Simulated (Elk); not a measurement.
# Does KCoF3 carry moments in Elk?, part 2 of 2

Wanted: the moments of KCoF3 and the energy gained by spin polarisation.

Elk 11.2.3 (patched build); PBE with U = 3.50 eV on Co d; all-electron APW+lo, Dirac cores, scalar-relativistic bands.

So far. Step 2 (Order 1, typed as ferro +): After 19 cycles the largest moment stands at 2.74 μB.

### 3. Order 2, typed as no spin polarisation

A run without seeds gives the energy of the state without moments.

elk.in

```
tasks
  0

xctype
  20

rgkmax
  7.0

nempty
  12

swidth
  0.001837

epsengy
  1e-05

maxscl
  100

lmaxi
  3

lmaxo
  10

lmaxapw
  10

sppath
  './'

avec
  7.69307505335 0.00000000000 0.00000000000
  0.00000000000 7.69307505335 0.00000000000
  0.00000000000 0.00000000000 7.69307505335

atoms
  3
  'K.in'
  1
  0.0000000000 0.0000000000 0.0000000000   0.000000 0.000000 0.000000
  'Co.in'
  1
  0.5000000000 0.5000000000 0.5000000000   0.000000 0.000000 0.000000
  'F.in'
  3
  0.0000000000 0.5000000000 0.5000000000   0.000000 0.000000 0.000000
  0.5000000000 0.0000000000 0.5000000000   0.000000 0.000000 0.000000
  0.5000000000 0.5000000000 0.0000000000   0.000000 0.000000 0.000000

ngridk
  6 6 6

dft+u
  1 1
  2 2 0.128623 0.000000
```

Launch:

```sh
OMP_NUM_THREADS=4 elk
```

Numbers of over 12 decimals in the logs are rounded to 6 here.

Log:

```text
Warning(gndstate): core states of species 2 leak from the muffin-tin :   0.2506133105E-02

--- INFO.OUT ---
┌─────────────────────────┐
│ Elk code version 11.2.3 │
└─────────────────────────┘

All units are atomic (Hartree, Bohr, etc.)

┌─────────────────────────────────────────────────┐
│ Ground-state run starting from atomic densities │
└─────────────────────────────────────────────────┘

Lattice vectors :
   7.693075053       0.000000000       0.000000000
   0.000000000       7.693075053       0.000000000
   0.000000000       0.000000000       7.693075053

Species : 1 (K)
 parameters loaded from : K.in
 name : potassium
 nuclear charge    :   -19.00000000
 electronic charge :    19.00000000
 atomic mass :    71271.84090
 muffin-tin radius :    2.400000000
 number of radial points in muffin-tin :    993
 inner part over the whole radius :   0.9891652203E-02
 number on inner part of muffin-tin    :    697
 approximate nuclear radius :   0.6514746337E-04
 number of mesh points to nuclear radius :    319
 atomic positions (lattice), magnetic fields (Cartesian) :
  1 :   0.00000000  0.00000000  0.00000000    0.00000000  0.00000000  0.00000000

Species : 2 (Co)
 parameters loaded from : Co.in
 name : cobalt
 nuclear charge    :   -27.00000000
 electronic charge :    27.00000000
 atomic mass :    107428.6517
 muffin-tin radius :    2.070838651
 number of radial points in muffin-tin :    993
 inner part over the whole radius :   0.9963265420E-02
 number on inner part of muffin-tin    :    698
 approximate nuclear radius :   0.7243775530E-04
 number of mesh points to nuclear radius :    336
 atomic positions (lattice), magnetic fields (Cartesian) :
  1 :   0.50000000  0.50000000  0.50000000    0.00000000  0.00000000  0.00000000

Species : 3 (F)
 parameters loaded from : F.in
 name : fluorine
 nuclear charge    :   -9.000000000
 electronic charge :    9.000000000
 atomic mass :    34631.97045
 muffin-tin radius :    1.725698876
 number of radial points in muffin-tin :    593
 inner part over the whole radius :   0.9906494023E-02
 number on inner part of muffin-tin    :    408
 approximate nuclear radius :   0.5278478738E-04
 number of mesh points to nuclear radius :    176
 atomic positions (lattice), magnetic fields (Cartesian) :
  1 :   0.00000000  0.50000000  0.50000000    0.00000000  0.00000000  0.00000000
  2 :   0.50000000  0.00000000  0.50000000    0.00000000  0.00000000  0.00000000
  3 :   0.50000000  0.50000000  0.00000000    0.00000000  0.00000000  0.00000000

Total number of atoms per unit cell :    5
Total muffin-tin volume :    159.6855262
 ratio of muffin-tin to unit cell volume :   0.3507241292

Spin treatment :
 spin-unpolarised

Number of Bravais lattice symmetries :   48
Number of crystal symmetries         :   48
Crystal has inversion symmetry
Real symmetric eigensolver will be used

k-point grid :      6     6     6
k-point offset :    0.000000000       0.000000000       0.000000000
k-point set is reduced with full crystal symmetry group
Total number of k-points :       20

Muffin-tin radius times maximum |G+k| :    7.000000000
 using average radius
Maximum |G+k| for APW functions       :    3.627719195
Maximum (1/2)|G+k|²                   :    6.580173279
Maximum |G| for potential and density :    12.00000000
Constant for pseudocharge density :    7
 order of it for each species :   14  14  14
 order of it for pair densities of each species (exact exchange by exxq0 0: 18) :   14  11   7
Radial integration step length :    1

G-vector grid sizes :     30    30    30
Number of G-vectors :    13205

Maximum angular momentum used for
 APW functions            :   10
 outer part of muffin-tin :   10
 inner part of muffin-tin :    3

Number of empty states         :     60
Total number of valence states :     83
Total number of core states    :     28

Third-order local-orbitals added for an l without core states : T
Total number of local-orbitals :     63

Exchange-correlation functional :     20     0     0
 Perdew-Burke-Ernzerhof, Phys. Rev. Lett. 77, 3865 (1996)
 gradient requirement :    1
 generalised gradient approximation (GGA)

DFT+U calculation
 fully localised limit (FLL)
 see Phys. Rev. B 52, R5467 (1995)
 species : 2 (Co), l = 2, U =   0.12862300, J =   0.00000000

Smearing type :    3
 Fermi-Dirac
Smearing width :   0.1837000000E-02
Effective electronic temperature (K) :    580.0787206

Mixing type :    3
 Broyden mixing, J. Phys. A: Math. Gen. 17, L317 (1984)

Kohn-Sham potential initialised from atomic data

┌──────────────────────────────┐
│ Self-consistent loop started │
└──────────────────────────────┘

┌─────────────────┐
│ Loop number : 1 │
└─────────────────┘

Energies :
 Fermi                       :    -0.23312418102906E-01
 sum of occupied eigenvalues :     -1314.5726449880
 electron kinetic            :      2322.9671532587
 core electron kinetic       :      2074.2845351463
 Coulomb                     :     -4494.1683791665
 Coulomb potential           :     -3464.3749399588
 nuclear-nuclear             :     -365.62399355826
 electron-nuclear            :     -4803.4273990253
 Hartree                     :      674.88301341709
 Madelung                    :     -2761.9809091871
 xc potential                :     -173.16485828780
 exchange                    :     -121.85827274035
 correlation                 :     -2.942520
 DFT+U                       :     0.352686
 electron entropic           :    -0.11649625227743E-02
 total energy                :     -2295.6504983740

Density of states at Fermi energy :    103.9458473
 (states/Hartree/unit cell)

Estimated indirect band gap :   0.2822445599E-02
 from k-point 10 to k-point 13
Estimated direct band gap   :   0.1035362514E-01
 at k-point 5

Charges :
 core                        :    28.00000000
 valence                     :    45.00000000
 interstitial                :    4.362726845
 muffin-tins (core leakage)
  species : 1 (K)
   atom 1                    :    17.53461487     ( -0.1023887073E-06)
  species : 2 (Co)
   atom 1                    :    25.10462504     (  0.2461898948E-02)
  species : 3 (F)
   atom 1                    :    8.666011084     ( -0.2825527581E-06)
   atom 2                    :    8.666011084     ( -0.2825527581E-06)
   atom 3                    :    8.666011084     ( -0.2825527581E-06)
 total in muffin-tins        :    68.63727316
 total calculated charge     :    72.99754331
 total charge                :    73.00000000
 error                       :   0.2456689280E-02

[... earlier loops left out ...]

┌──────────────────┐
│ Loop number : 21 │
└──────────────────┘

Energies :
 Fermi                       :     0.135859
 sum of occupied eigenvalues :     -1304.7324018908
 electron kinetic            :      2319.5129405153
 core electron kinetic       :      2073.8201807669
 Coulomb                     :     -4490.7879050779
 Coulomb potential           :     -3463.2216698463
 nuclear-nuclear             :     -365.62399355826
 electron-nuclear            :     -4797.7116238764
 Hartree                     :      672.54771235674
 Madelung                    :     -2759.1770701548
 xc potential                :     -161.02367255980
 exchange                    :     -121.44134181989
 correlation                 :     -2.942629
 DFT+U                       :     0.359697
 electron entropic           :    -0.89509321658241E-03
 total energy                :     -2295.3001329382

Density of states at Fermi energy :    81.43482773
 (states/Hartree/unit cell)

Estimated indirect band gap :   0.4173442495E-02
 from k-point 10 to k-point 13
Estimated direct band gap   :   0.1141520331E-01
 at k-point 5

Charges :
 core                        :    28.00000000
 valence                     :    45.00000000
 interstitial                :    4.623987540
 muffin-tins (core leakage)
  species : 1 (K)
   atom 1                    :    17.60423880     ( -0.1015815556E-06)
  species : 2 (Co)
   atom 1                    :    25.20419083     (  0.2506133105E-02)
  species : 3 (F)
   atom 1                    :    8.522527610     ( -0.2825141094E-06)
   atom 2                    :    8.522527610     ( -0.2825141094E-06)
   atom 3                    :    8.522527610     ( -0.2825141094E-06)
 total in muffin-tins        :    68.37601246
 total calculated charge     :    72.99749851
 total charge                :    73.00000000
 error                       :   0.2501490191E-02

┌──────────────────────────────┐
│ Self-consistent loop stopped │
└──────────────────────────────┘

Warning : core states of species 2 leak from the muffin-tin :   0.2506133105E-02

Wrote STATE.OUT
```

Run time: 3.3 min. Hardware: 4 threads of Intel Xeon at 2.50GHz (Skylake/Cascade Lake), shared host; peak memory 0.54 GiB.

Numbers from this step:

```
density of states at the Fermi level : 2.993 states/eV/cell
final state                          : non-magnetic (no spin polarisation)
```

It lies 1187 meV a seeded atom over the first start.

### 4. Energies of the orders

These are free energies at a smearing of 0.05 eV, so its entropy term is in the differences. They are divided by the number of seeded atoms, so that cells of unlike size compare.

Orders:

| start | final state | typed order kept | energy over the lowest (meV a seeded atom) | largest sphere moment (μB) | net moment (μB a primitive cell) | DOS at the Fermi level (states/eV a primitive cell) | mesh matched | CPU time (s) |
| --- | --- | --- | --- | --- | --- | --- | --- | --- |
| ferro + | ferromagnetic | yes | 0 | 2.74 | 3 | 5.342 | yes | 3561 |
| no spin polarisation | non-magnetic | - | 1187 | 0 | 0 | 2.993 | yes | 690.3 |

### 5. Summary of results

| Property | Result |
| --- | --- |
| lower run | with moments |
| largest site moment | 2.74 μB |
| run without spin seeds, over the lowest | 1187 meV a seeded atom |

In words: The crystal holds moments, up to 2.74 μB, and gains 1187 meV a seeded atom by them. Under a U a spinless open shell is left with part-filled orbitals, which the U penalises, so its energy is no clean measure of what the moments gain. No antiferromagnetic order was tried, so the session says nothing on how the moments order. Under a U a part-filled d shell can order its orbitals; no such lower state was searched for, and the cell's symmetry can forbid it.

[Logs and program files are shortened in this print: banners, set-up blocks, solver, clock and traceback lines can be left out without a mark of their own.]

[Logs are printed without paths, hosts, clocks, repeated set-up lines and the standing remarks that a program may print on its own settings, such as how far it seeks lower states.]

[Hosts, paths, dates, database ids (printed as entryN), source tags and the programs' standing remarks are cut or masked in the printed files.]

[Where a cell is said to come from a database of computed structures, the database is the Materials Project.]
